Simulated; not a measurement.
## The substitutional impurity In_Si in Si3N4 (P6_3/m) at charge +1

One charge state (+1) of a substitutional impurity in Si3N4 (P6_3/m), run in a cell of 126 host atoms with 1 Si taken out and 1 In put in.

Main program and level: unnamed code; plane-wave PAW DFT, PBEsol; relaxation and single points of a defect supercell at fixed charge in a uniform background.

### 1. Set-up

The cell holds 126 atoms: 53 Si, 72 N and 1 In. Its edges and angles: a = 13.206 Å, b = 13.206 Å, c = 8.731 Å, α = 90.0°, β = 90.0°, γ = 120.0°. It derives from Si3N4 (space group P6_3/m). Nearest the centre at fractional (0.353, 0.473, 0.583): In44 at 0.00 Å, N62 at 1.73 Å, N113 at 1.74 Å, N71 at 1.74 Å, N67 at 1.74 Å, Si86 at 2.91 Å, Si2 at 2.91 Å, Si56 at 3.00 Å. The cell carries charge +1.

Screening for the image-charge correction: ε∞ = (4.29, 4.29, 4.37), ε0 = (8.29, 8.29, 8.25), from a response run on this crystal (DFPT, PBEsol) at that run's own cell.

The cell's shortest repeat is 8.7 Å.

### 2. Relaxation, PBEsol

Random displacements of about 0.05 Å break the site symmetry at the start, so that the relaxation can reach a distorted minimum if there is one. Forces are taken at one point at (¼, ¼, ¼). The cell holds 1 electron fewer than the neutral one, with a uniform background that keeps it neutral on the whole.

A first try with fixed occupations did not converge (60 cycles in all, 96 s). This run has a Fermi–Dirac width of 0.01 eV.

Input file qp1.relax_smeared/input.yaml:

```yaml
crystal:
  lattice:
    - [11.43668588, 6.60297367, 0.0]
    - [-11.43668588, 6.60297367, 0.0]
    - [0.0, 0.0, 2.91025578]
  atoms:
    - { symbol: Si, position: [0.01950046, 0.80655545, 0.75] }
    - { symbol: Si, position: [0.3528338, 0.47322211, 0.75] }
    - { symbol: Si, position: [0.68616713, 0.13988878, 0.75] }
    - { symbol: Si, position: [0.21294502, 0.01950046, 0.25] }
    - { symbol: Si, position: [0.54627835, 0.68616713, 0.25] }
    - { symbol: Si, position: [0.87961168, 0.3528338, 0.25] }
    - { symbol: Si, position: [0.13988878, 0.45372165, 0.25] }
    - { symbol: Si, position: [0.47322211, 0.12038832, 0.25] }
    - { symbol: Si, position: [0.80655545, 0.78705498, 0.25] }
    - { symbol: Si, position: [0.19344455, 0.21294502, 0.75] }
    - { symbol: Si, position: [0.52677789, 0.87961168, 0.75] }
    - { symbol: Si, position: [0.86011122, 0.54627835, 0.75] }
    - { symbol: Si, position: [0.12038832, 0.6471662, 0.75] }
    - { symbol: Si, position: [0.45372165, 0.31383287, 0.75] }
    - { symbol: Si, position: [0.78705498, 0.98049954, 0.75] }
    - { symbol: Si, position: [0.31383287, 0.86011122, 0.25] }
    - { symbol: Si, position: [0.6471662, 0.52677789, 0.25] }
    - { symbol: Si, position: [0.98049954, 0.19344455, 0.25] }
    - { symbol: "N", position: [0.0, 0.66666667, 0.75] }
    - { symbol: "N", position: [0.33333333, 0.33333333, 0.75] }
    - { symbol: "N", position: [0.66666667, 0.0, 0.75] }
    - { symbol: "N", position: [0.0, 0.33333333, 0.25] }
    - { symbol: "N", position: [0.33333333, 0.0, 0.25] }
    - { symbol: "N", position: [0.66666667, 0.66666667, 0.25] }
    - { symbol: "N", position: [0.21345843, 0.45653274, 0.75] }
    - { symbol: "N", position: [0.54679176, 0.12319941, 0.75] }
    - { symbol: "N", position: [0.8801251, 0.78986608, 0.75] }
    - { symbol: "N", position: [0.09025902, 0.8801251, 0.25] }
    - { symbol: "N", position: [0.42359235, 0.54679176, 0.25] }
    - { symbol: "N", position: [0.75692569, 0.21345843, 0.25] }
    - { symbol: "N", position: [0.12319941, 0.57640765, 0.25] }
    - { symbol: "N", position: [0.45653274, 0.24307431, 0.25] }
    - { symbol: "N", position: [0.78986608, 0.90974098, 0.25] }
    - { symbol: "N", position: [0.21013392, 0.09025902, 0.75] }
    - { symbol: "N", position: [0.54346726, 0.75692569, 0.75] }
    - { symbol: "N", position: [0.87680059, 0.42359235, 0.75] }
    - { symbol: "N", position: [0.1198749, 0.21013392, 0.25] }
    - { symbol: "N", position: [0.45320824, 0.87680059, 0.25] }
    - { symbol: "N", position: [0.78654157, 0.54346726, 0.25] }
    - { symbol: "N", position: [0.24307431, 0.78654157, 0.75] }
    - { symbol: "N", position: [0.57640765, 0.45320824, 0.75] }
    - { symbol: "N", position: [0.90974098, 0.1198749, 0.75] }
  supercell: [1, 1, 3]
  defects: [{ substitution: { at: 43, symbol: In } }]
total_charge: 1
basis:
  ecutwfc: 420
  xc_grid: 2
hamiltonian:
  xc: pbesol
  pseudopotentials: { kind: paw, paw: { folder: soft_1 }, xc_functional: pbe }
kpoints:
  mp_grid: { grid: [1, 1, 1], shift: [0.25, 0.25, 0.25] }
scf:
  occupations: { method: fermi_dirac, width: 0.01 }
  max_iter: 60
output:
  forces: true
  charged_corrections: { epsilon: [4.29, 4.29, 4.37], static_epsilon: [8.29, 8.29, 8.25] }
relax:
  f_tol: 0.02
  max_steps: 80
  random_displacement: { amplitude: 0.05, seed: 1048 }
checkpoint:
  write: "../qp1.relax_smeared.run"
  compress: false
  write_wavefunctions: true
  write_every: 100000
```

On the command line:

```sh
dft run input.yaml --threads 4 --pin off --max-ram 15073MiB --backend cpu --events-out ev --progress --plain --runs-dir out
```

Numbers of over 12 decimals in the logs are rounded to 6 here.

What it wrote:

```text
[... repeated set-up lines and file paths are left out, and long positions are rounded to six places ...]
Engine: dft, aarch64-unknown-linux-gnu
Pseudopotentials: kind: paw
Pseudopotential: Si, paw, valence charge 4, recommended cutoff 420 eV (normal), soft_1/Si.paw
Pseudopotential: N, paw, valence charge 5, recommended cutoff 420 eV (normal), soft_1/N.paw
Pseudopotential: In, paw, valence charge 13, recommended cutoff 420 eV (normal), soft_1/In.paw
Functional definition: PBEsol
  exchange = pbesol_x
  correlation = pbesol_c
Crystal: 126 atoms, lattice volume = 1318.628 Å³
Basis set: ecut = 420 eV, 25805 PW (Γ), exchange–correlation on 180×180×120 points (8 copies of the dense FFT grid, shifted against one another)
Bands: 418, of which v1, the nominal top of the filled ones, is band 292 counted from 1 (291 counted from 0)
Symmetry: 1 space group operations
k-points: 1
Non-local potential: Si, projectors of the file, l = 0: 2, l = 1: 2, l = 2: 1
Non-local potential: N, projectors of the file, l = 0: 2, l = 1: 2, l = 2: 1
Non-local potential: In, projectors of the file, l = 0: 2, l = 1: 2, l = 2: 2, l = 3: 1
PAW form: soft (Blöchl's): semilocal exchange-correlation on the pseudo side does not see the compensation charge
PAW frozen core: Si, regenerated for the run's functional, and the local potential with it (the file was generated under x = pbe(κ = 0.804, μ = 0.219515), c = pbe(β = 0.066725))
PAW frozen core: N, regenerated for the run's functional, and the local potential with it (the file was generated under x = pbe(κ = 0.804, μ = 0.219515), c = pbe(β = 0.066725))
PAW frozen core: In, regenerated for the run's functional, and the local potential with it (the file was generated under x = pbe(κ = 0.804, μ = 0.219515), c = pbe(β = 0.066725))
PAW one-centre angular grid: Si, 110 points (default); XC on 64 Gauss nodes
PAW one-centre angular grid: N, 110 points (default); XC on 64 Gauss nodes
PAW one-centre angular grid: In, 590 points (default); XC on 64 Gauss nodes
Initial density: superposition of atomic densities (chi_scale 0.1, normalization cell, long waves kept (reshape's long-wave potential 0.31 eV rms))
Initial wavefunctions: pseudopotential atomic-orbital guess
Functional: x = pbesol(κ = 0.804, μ = 0.123457), c = pbesol(β = 0.046)
SCF iter   1: F=—  HF=-65958.253341 eV  |F-HF|=—  |Δ(HF+E_count)|=         —  Δρ=1.50e-1  dr2=3.24e2  ethr=3.10e-3  ⟨swp⟩=6.0  Hψ=1892  notcnv=0  defer=57
preconditioner: auto → Resta (q_TF=auto, 2.382 Å⁻¹)  ε∞=3.6  [insulator: Δε(μ)=0.071 eV  Ē_g=15.437 eV  σ=0.010 eV  W_gap=0.94  n_scr=282 (ndim 8)  ℏωp=24.7 eV  f_vac=0.010  D(μ)=11.06/eV (n_scr^D=44)  ε∞_Penn≈3.6]
SCF iter   2: F=—  HF=-65868.357011 eV  |F-HF|=—  |Δ(HF+E_count)|=    8.99e1  Δρ=5.48e-2  dr2=4.21e1  ethr=3.10e-3  ⟨swp⟩=4.0  Hψ=998  notcnv=0  defer=121
SCF iter   3: F=—  HF=-65857.897848 eV  |F-HF|=—  |Δ(HF+E_count)|=    1.05e1  Δρ=2.08e-2  dr2=4.84e0  ethr=3.10e-3  ⟨swp⟩=4.0  Hψ=599  notcnv=0  defer=121
SCF iter   4: F=—  HF=-65857.301665 eV  |F-HF|=—  |Δ(HF+E_count)|=   5.96e-1  Δρ=6.98e-3  dr2=9.24e-1  ethr=8.28e-4  ⟨swp⟩=4.0  Hψ=495  notcnv=0  defer=118
SCF iter   5: F=—  HF=-65857.256970 eV  |F-HF|=—  |Δ(HF+E_count)|=   4.47e-2  Δρ=4.39e-3  dr2=6.30e-1  ethr=1.58e-4  ⟨swp⟩=3.0  Hψ=310  notcnv=0  defer=118
SCF iter   6: F=—  HF=-65857.273062 eV  |F-HF|=—  |Δ(HF+E_count)|=   1.61e-2  Δρ=4.62e-3  dr2=3.03e-1  ethr=1.08e-4  ⟨swp⟩=3.0  Hψ=310  notcnv=0  defer=118
SCF iter   7: F=—  HF=-65857.262527 eV  |F-HF|=—  |Δ(HF+E_count)|=   1.05e-2  Δρ=2.09e-3  dr2=1.62e-1  ethr=5.18e-5  ⟨swp⟩=2.0  Hψ=301  notcnv=0  defer=118
SCF iter   8: F=—  HF=-65857.265271 eV  |F-HF|=—  |Δ(HF+E_count)|=   2.74e-3  Δρ=1.19e-3  dr2=2.66e-2  ethr=2.77e-5  ⟨swp⟩=3.0  Hψ=311  notcnv=0  defer=118
SCF iter   9: F=—  HF=-65857.267383 eV  |F-HF|=—  |Δ(HF+E_count)|=   2.11e-3  Δρ=9.40e-4  dr2=1.02e-2  ethr=4.55e-6  ⟨swp⟩=4.0  Hψ=596  notcnv=0  defer=118
SCF iter  10: F=—  HF=-65857.267299 eV  |F-HF|=—  |Δ(HF+E_count)|=   8.35e-5  Δρ=3.99e-4  dr2=4.02e-3  ethr=1.74e-6  ⟨swp⟩=3.0  Hψ=586  notcnv=0  defer=118
SCF iter  11: F=—  HF=-65857.266527 eV  |F-HF|=—  |Δ(HF+E_count)|=   7.72e-4  Δρ=1.55e-4  dr2=9.66e-4  ethr=6.88e-7  ⟨swp⟩=2.0  Hψ=422  notcnv=0  defer=118
SCF iter  12: F=—  HF=-65857.266456 eV  |F-HF|=—  |Δ(HF+E_count)|=   7.14e-5  Δρ=7.48e-5  dr2=4.01e-4  ethr=1.65e-7  ⟨swp⟩=1.0  Hψ=300  notcnv=0  defer=118
SCF iter  13: F=—  HF=-65857.266447 eV  |F-HF|=—  |Δ(HF+E_count)|=   8.53e-6  Δρ=4.96e-5  dr2=2.03e-4  ethr=6.87e-8  ⟨swp⟩=1.0  Hψ=300  notcnv=0  defer=118
SCF iter  14: F=—  HF=-65857.266442 eV  |F-HF|=—  |Δ(HF+E_count)|=   5.23e-6  Δρ=3.57e-5  dr2=6.85e-5  ethr=3.48e-8  ⟨swp⟩=3.0  Hψ=523  notcnv=0  defer=118
SCF iter  15: F=—  HF=-65857.266435 eV  |F-HF|=—  |Δ(HF+E_count)|=   7.52e-6  Δρ=2.05e-5  dr2=1.76e-5  ethr=1.17e-8  ⟨swp⟩=2.0  Hψ=354  notcnv=0  defer=118
SCF iter  16: F=—  HF=-65857.266433 eV  |F-HF|=—  |Δ(HF+E_count)|=   1.34e-6  Δρ=2.45e-5  dr2=1.13e-5  ethr=1.71e-9  ⟨swp⟩=4.0  Hψ=1140  notcnv=0
SCF iter  17: F=-65857.266432 eV  HF=-65857.266432 eV  |F-HF|=5.07e-7  |Δ(HF+E_count)|=   8.99e-7  Δρ=5.56e-6  dr2=8.57e-7  ethr=1.71e-9  ⟨swp⟩=3.0  Hψ=936  notcnv=0
SCF 1 converged in 17 iterations: F = -65857.266432 eV  dr2 = 8.57e-7
  greatest PAW one-centre occupation: 0.988 electrons in one spin orbital (limit 2), on the In atom at site 43 (counted from 0), in its partial waves of l = 2
relax step   1: F+E_penalty+E_count = -65857.26643198 eV  Δ(F+E_penalty+E_count) = +0.000e0 eV  max|allowed force component| = 1.697e1 eV/Å  Δτ_max = 0.0000 Å  (17 SCF iters, dr2 threshold 1.00e-5 eV, accepted)
[... the SCF cycles and remarks between the steps are left out from here to the last step ...]
relax step   2: F+E_penalty+E_count = -65866.94135977 eV  Δ(F+E_penalty+E_count) = -9.675e0 eV  max|allowed force component| = 5.492e0 eV/Å  Δτ_max = 0.1954 Å  (10 SCF iters, dr2 threshold 1.00e-4 eV, accepted)
relax step   3: F+E_penalty+E_count = -65870.20268063 eV  Δ(F+E_penalty+E_count) = -3.261e0 eV  max|allowed force component| = 4.977e-1 eV/Å  Δτ_max = 0.1543 Å  (8 SCF iters, dr2 threshold 1.00e-4 eV, accepted)
relax step   4: F+E_penalty+E_count = -65870.28018088 eV  Δ(F+E_penalty+E_count) = -7.750e-2 eV  max|allowed force component| = 1.463e-1 eV/Å  Δτ_max = 0.0178 Å  (9 SCF iters, dr2 threshold 1.55e-5 eV, accepted)
relax step   5: F+E_penalty+E_count = -65870.29106000 eV  Δ(F+E_penalty+E_count) = -1.088e-2 eV  max|allowed force component| = 4.120e-2 eV/Å  Δτ_max = 0.0093 Å  (9 SCF iters, dr2 threshold 1.34e-6 eV, accepted)
relax step   6: F+E_penalty+E_count = -65870.29235088 eV  Δ(F+E_penalty+E_count) = -1.291e-3 eV  max|allowed force component| = 2.583e-2 eV/Å  Δτ_max = 0.0045 Å  (8 SCF iters, accepted)
relax step   7: F+E_penalty+E_count = -65870.29263329 eV  Δ(F+E_penalty+E_count) = -2.824e-4 eV  max|allowed force component| = 2.032e-2 eV/Å  Δτ_max = 0.0166 Å  (10 SCF iters, accepted)
SCF iter   1: F=—  HF=-65870.293861 eV  |F-HF|=—  |Δ(HF+E_count)|=         —  Δρ=3.25e-4  dr2=1.35e-3  ethr=3.44e-6  ⟨swp⟩=4.0  Hψ=976  notcnv=0  defer=120
SCF iter   2: F=—  HF=-65870.293545 eV  |F-HF|=—  |Δ(HF+E_count)|=   3.16e-4  Δρ=1.41e-4  dr2=2.23e-4  ethr=2.31e-7  ⟨swp⟩=2.0  Hψ=733  notcnv=0  defer=120
SCF iter   3: F=—  HF=-65870.293485 eV  |F-HF|=—  |Δ(HF+E_count)|=   5.98e-5  Δρ=4.36e-5  dr2=3.40e-5  ethr=3.81e-8  ⟨swp⟩=2.0  Hψ=568  notcnv=0  defer=120
SCF iter   4: F=—  HF=-65870.292762 eV  |F-HF|=—  |Δ(HF+E_count)|=   7.23e-4  Δρ=2.76e-5  dr2=1.48e-5  ethr=5.82e-9  ⟨swp⟩=2.0  Hψ=524  notcnv=0  defer=120
SCF iter   5: F=—  HF=-65870.292761 eV  |F-HF|=—  |Δ(HF+E_count)|=   1.09e-6  Δρ=1.83e-5  dr2=6.54e-6  ethr=2.54e-9  ⟨swp⟩=2.0  Hψ=458  notcnv=0  defer=120
SCF iter   6: F=—  HF=-65870.292760 eV  |F-HF|=—  |Δ(HF+E_count)|=   7.11e-7  Δρ=9.47e-6  dr2=1.75e-6  ethr=1.12e-9  ⟨swp⟩=2.0  Hψ=518  notcnv=0  defer=120
SCF iter   7: F=—  HF=-65870.292760 eV  |F-HF|=—  |Δ(HF+E_count)|=   1.18e-7  Δρ=5.87e-6  dr2=6.81e-7  ethr=3.00e-10  ⟨swp⟩=2.0  Hψ=518  notcnv=0  defer=120
SCF iter   8: F=—  HF=-65870.292760 eV  |F-HF|=—  |Δ(HF+E_count)|=   7.63e-8  Δρ=2.74e-6  dr2=1.64e-7  ethr=1.17e-10  ⟨swp⟩=2.0  Hψ=518  notcnv=0  defer=120
SCF iter   9: F=-65870.292760 eV  HF=-65870.292760 eV  |F-HF|=3.21e-8  |Δ(HF+E_count)|=   1.71e-8  Δρ=1.25e-6  dr2=3.68e-8  ethr=1.71e-11  ⟨swp⟩=4.0  Hψ=1226  notcnv=0
SCF 8 converged in 9 iterations: F = -65870.292760 eV  dr2 = 3.68e-8
relax step   8: F+E_penalty+E_count = -65870.29276026 eV  Δ(F+E_penalty+E_count) = -1.270e-4 eV  max|allowed force component| = 1.890e-2 eV/Å  Δτ_max = 0.0078 Å  (9 SCF iters, accepted)
NSCF: frozen V_eff on 1 k-points
the band table was solved once a step of the walk had ended and its energy, with any forces and stress, was formed, with the checks that follow a solve (1988 applications of the Hamiltonian). They found nothing against the state; [...]
SCF converged after 9 iterations
Free energy (F): -65870.292760 eV
Harris-Foulkes:  -65870.292760 eV  (|F-HF|=3.21e-8)
Internal energy: -65870.275861 eV  (E = F + TS)
E sigma→0 (E₀):  -65870.284311 eV
Entropy (-TS):   -0.016899 eV (-0.134 meV/atom)
Fermi energy:    7.968303 eV
--- Per-component energies (eV) ---
  E_band       = 482.570287
  E_kinetic    = 12127.842275
  E_local      = -19545.287519  (includes V_loc(G=0)·N_el)
  E_nonlocal   = 3985.798102
  E_hartree    = 6978.488144
  E_xc         = -7452.624633
  E_vxc        = -8164.074351  (∫ρ·V_xc dr)
  E_paw        = -39439.102842  (= ΣΔE_a)
  E_vpaw       = -1878.750367  (= ΣTr[D̂ρ^β])
  E_aug_tail   = 0.064903  (compensation charges beyond the density's cutoff)
  E_ewald      = -22529.386025
  E_core_change = 3.931735  (= ΣΔE_core)
  E_smearing   = -0.016899  (= −TS)
  E_closure    = -0.000000  (closes the sum)
  E_deformation_potential = 16.402853  (in the stress; not in F)
  Σ components = -65870.292760   (vs F -65870.292760, Δ=0.00e0)
--- Forces (eV/Å), atoms counted from 1 ---
  atom   1  Si    -0.00041595    -0.00706365    -0.00039365
  atom   2  Si     0.00605801    -0.00240669    -0.00421841
  [... 41 atoms left out ...]
  atom  44  In     0.00932300    -0.01121105    -0.00206961
  [... 2 atoms left out ...]
  atom  47  Si     0.00134174     0.00800326    -0.00886861
  [... 4 atoms left out ...]
  atom  52  Si    -0.00046846    -0.00227756     0.00039822
  [... 3 atoms left out ...]
  atom  56  Si    -0.00869180     0.00768732     0.00264992
  [... 5 atoms left out ...]
  atom  62  N     -0.00457347     0.00530075    -0.00047764
  [... 4 atoms left out ...]
  atom  67  N     -0.00090309     0.00510533     0.00050933
  [... 3 atoms left out ...]
  atom  71  N     -0.00248284    -0.00020633     0.00210820
  [... 14 atoms left out ...]
  atom  86  Si     0.00732691    -0.00353518     0.00562579
  [... 26 atoms left out ...]
  atom 113  N     -0.00122626     0.00074840    -0.00001516
  [... 13 atoms left out ...]
  max |Σ_I F_I| component: 6.20e-5 eV/Å
--- Charged-cell corrections in eV (Makov–Payne, q = +1.000 e, ε = [8.290, 8.290, 8.250]) ---
  F (periodic)     = -65870.292760  (uncorrected; the corrections below are reported, never added to it)
  E_corr1          = +0.218289  (monopole, q²α_M/2ε̄L, of the cell on which ε is isotropic)
  F Makov-Payne    = -65870.074471  (F + E_corr1; no measured alignment; for a localised charge, not one spread in a band: unchecked)
  no potential alignment in this run, which stands beside a crystal: run the host's input off dft write-host-input, and read the two finished runs by dft place-levels (neither reads a slab, a wire or a sheet, whose cell leaves a vacuum)
--- Band table (eV) ---
  k-point 0: bands = ["-9.7752", "-9.6335", "-9.5391", "-9.1414", [... 410 left out ...] "17.2387", "17.2771", "17.3118", "17.3364"]
--- Relaxed structure (8 steps of the walk, 8 accepted, 0 SCFs on fresh bases) ---
  F+E_penalty+E_count = -65870.29276026 eV   max|allowed force component| = 1.890e-2 eV/Å
  atoms:
    - { symbol: Si, position: [0.019423, 0.806055, 0.248891] }
    - { symbol: Si, position: [0.353343, 0.476800, 0.246131] }
    [... 41 atoms left out ...]
    - { symbol: In, position: [0.358443, 0.475253, 0.583457] }
    [... 2 atoms left out ...]
    - { symbol: Si, position: [0.553787, 0.693183, 0.411838] }
    [... 4 atoms left out ...]
    - { symbol: Si, position: [0.188298, 0.202444, 0.583751] }
    [... 3 atoms left out ...]
    - { symbol: Si, position: [0.457398, 0.308722, 0.583822] }
    [... 5 atoms left out ...]
    - { symbol: N, position: [0.329797, 0.309300, 0.583569] }
    [... 4 atoms left out ...]
    - { symbol: N, position: [0.193572, 0.450947, 0.583450] }
    [... 3 atoms left out ...]
    - { symbol: N, position: [0.437038, 0.558930, 0.390081] }
    [... 14 atoms left out ...]
    - { symbol: Si, position: [0.353177, 0.476763, 0.920411] }
    [... 26 atoms left out ...]
    - { symbol: N, position: [0.436932, 0.558933, 0.776676] }
    [... 13 atoms left out ...]
```

Wall time 5.3 min (4 threads of Arm Neoverse V1, shared host); peak memory 3.1 GiB.

Relaxation path:

| step | energy less that of the first step (eV) | largest force component (eV/Å) |
| --- | --- | --- |
| 1 | 0.0000 | 16.9708 |
| 2 | -9.6749 | 5.4921 |
| 3 | -12.9362 | 0.4977 |
| 4 | -13.0137 | 0.1463 |
| 5 | -13.0246 | 0.0412 |
| 6 | -13.0259 | 0.0258 |
| 7 | -13.0262 | 0.0203 |
| 8 | -13.0263 | 0.0189 |

The atoms that moved most (Å, from the sites as typed, ahead of the random displacement, the mean shift of all atoms taken out):

| atom | dx | dy | dz | length |
| --- | --- | --- | --- | --- |
| N62 | 0.233 | -0.183 | 0.000 | 0.296 |
| N71 | 0.013 | 0.168 | -0.234 | 0.289 |
| N113 | 0.012 | 0.168 | 0.231 | 0.285 |
| N67 | -0.165 | -0.169 | -0.001 | 0.236 |
| N76 | 0.024 | -0.148 | 0.001 | 0.150 |
| N119 | 0.006 | 0.129 | 0.026 | 0.131 |
| N35 | 0.005 | 0.124 | -0.031 | 0.128 |
| Si52 | 0.060 | -0.104 | 0.001 | 0.120 |

The largest force component ends at 0.0189 eV/Å, within the tolerance of 0.02 eV/Å. The energy fell by 13.03 eV, counted from the randomly displaced start.

Neighbours of In44 at the end:

| atom | distance (Å) |
| --- | --- |
| N113 | 1.999 |
| N71 | 2.000 |
| N62 | 2.029 |
| N67 | 2.036 |
| Si86 | 2.943 |
| Si2 | 2.946 |
| N83 | 3.011 |
| Si56 | 3.069 |
| Si89 | 3.122 |
| Si47 | 3.124 |

(Continued in part 2 of 2.)

[Logs are printed without paths, hosts, clocks, repeated set-up lines and the standing remarks that a program may print on its own settings, such as how far it seeks lower states.]

[Hosts, paths, dates, database ids (printed as entryN), source tags and the programs' standing remarks are cut or masked in the printed files.]

[A defect's name tells the site on which it was built; relaxed atoms can leave that site.]

[For some hosts the program warned that the k-mesh of the response run may be too coarse for force constants and the static dielectric constant; such warnings are not shown here.]
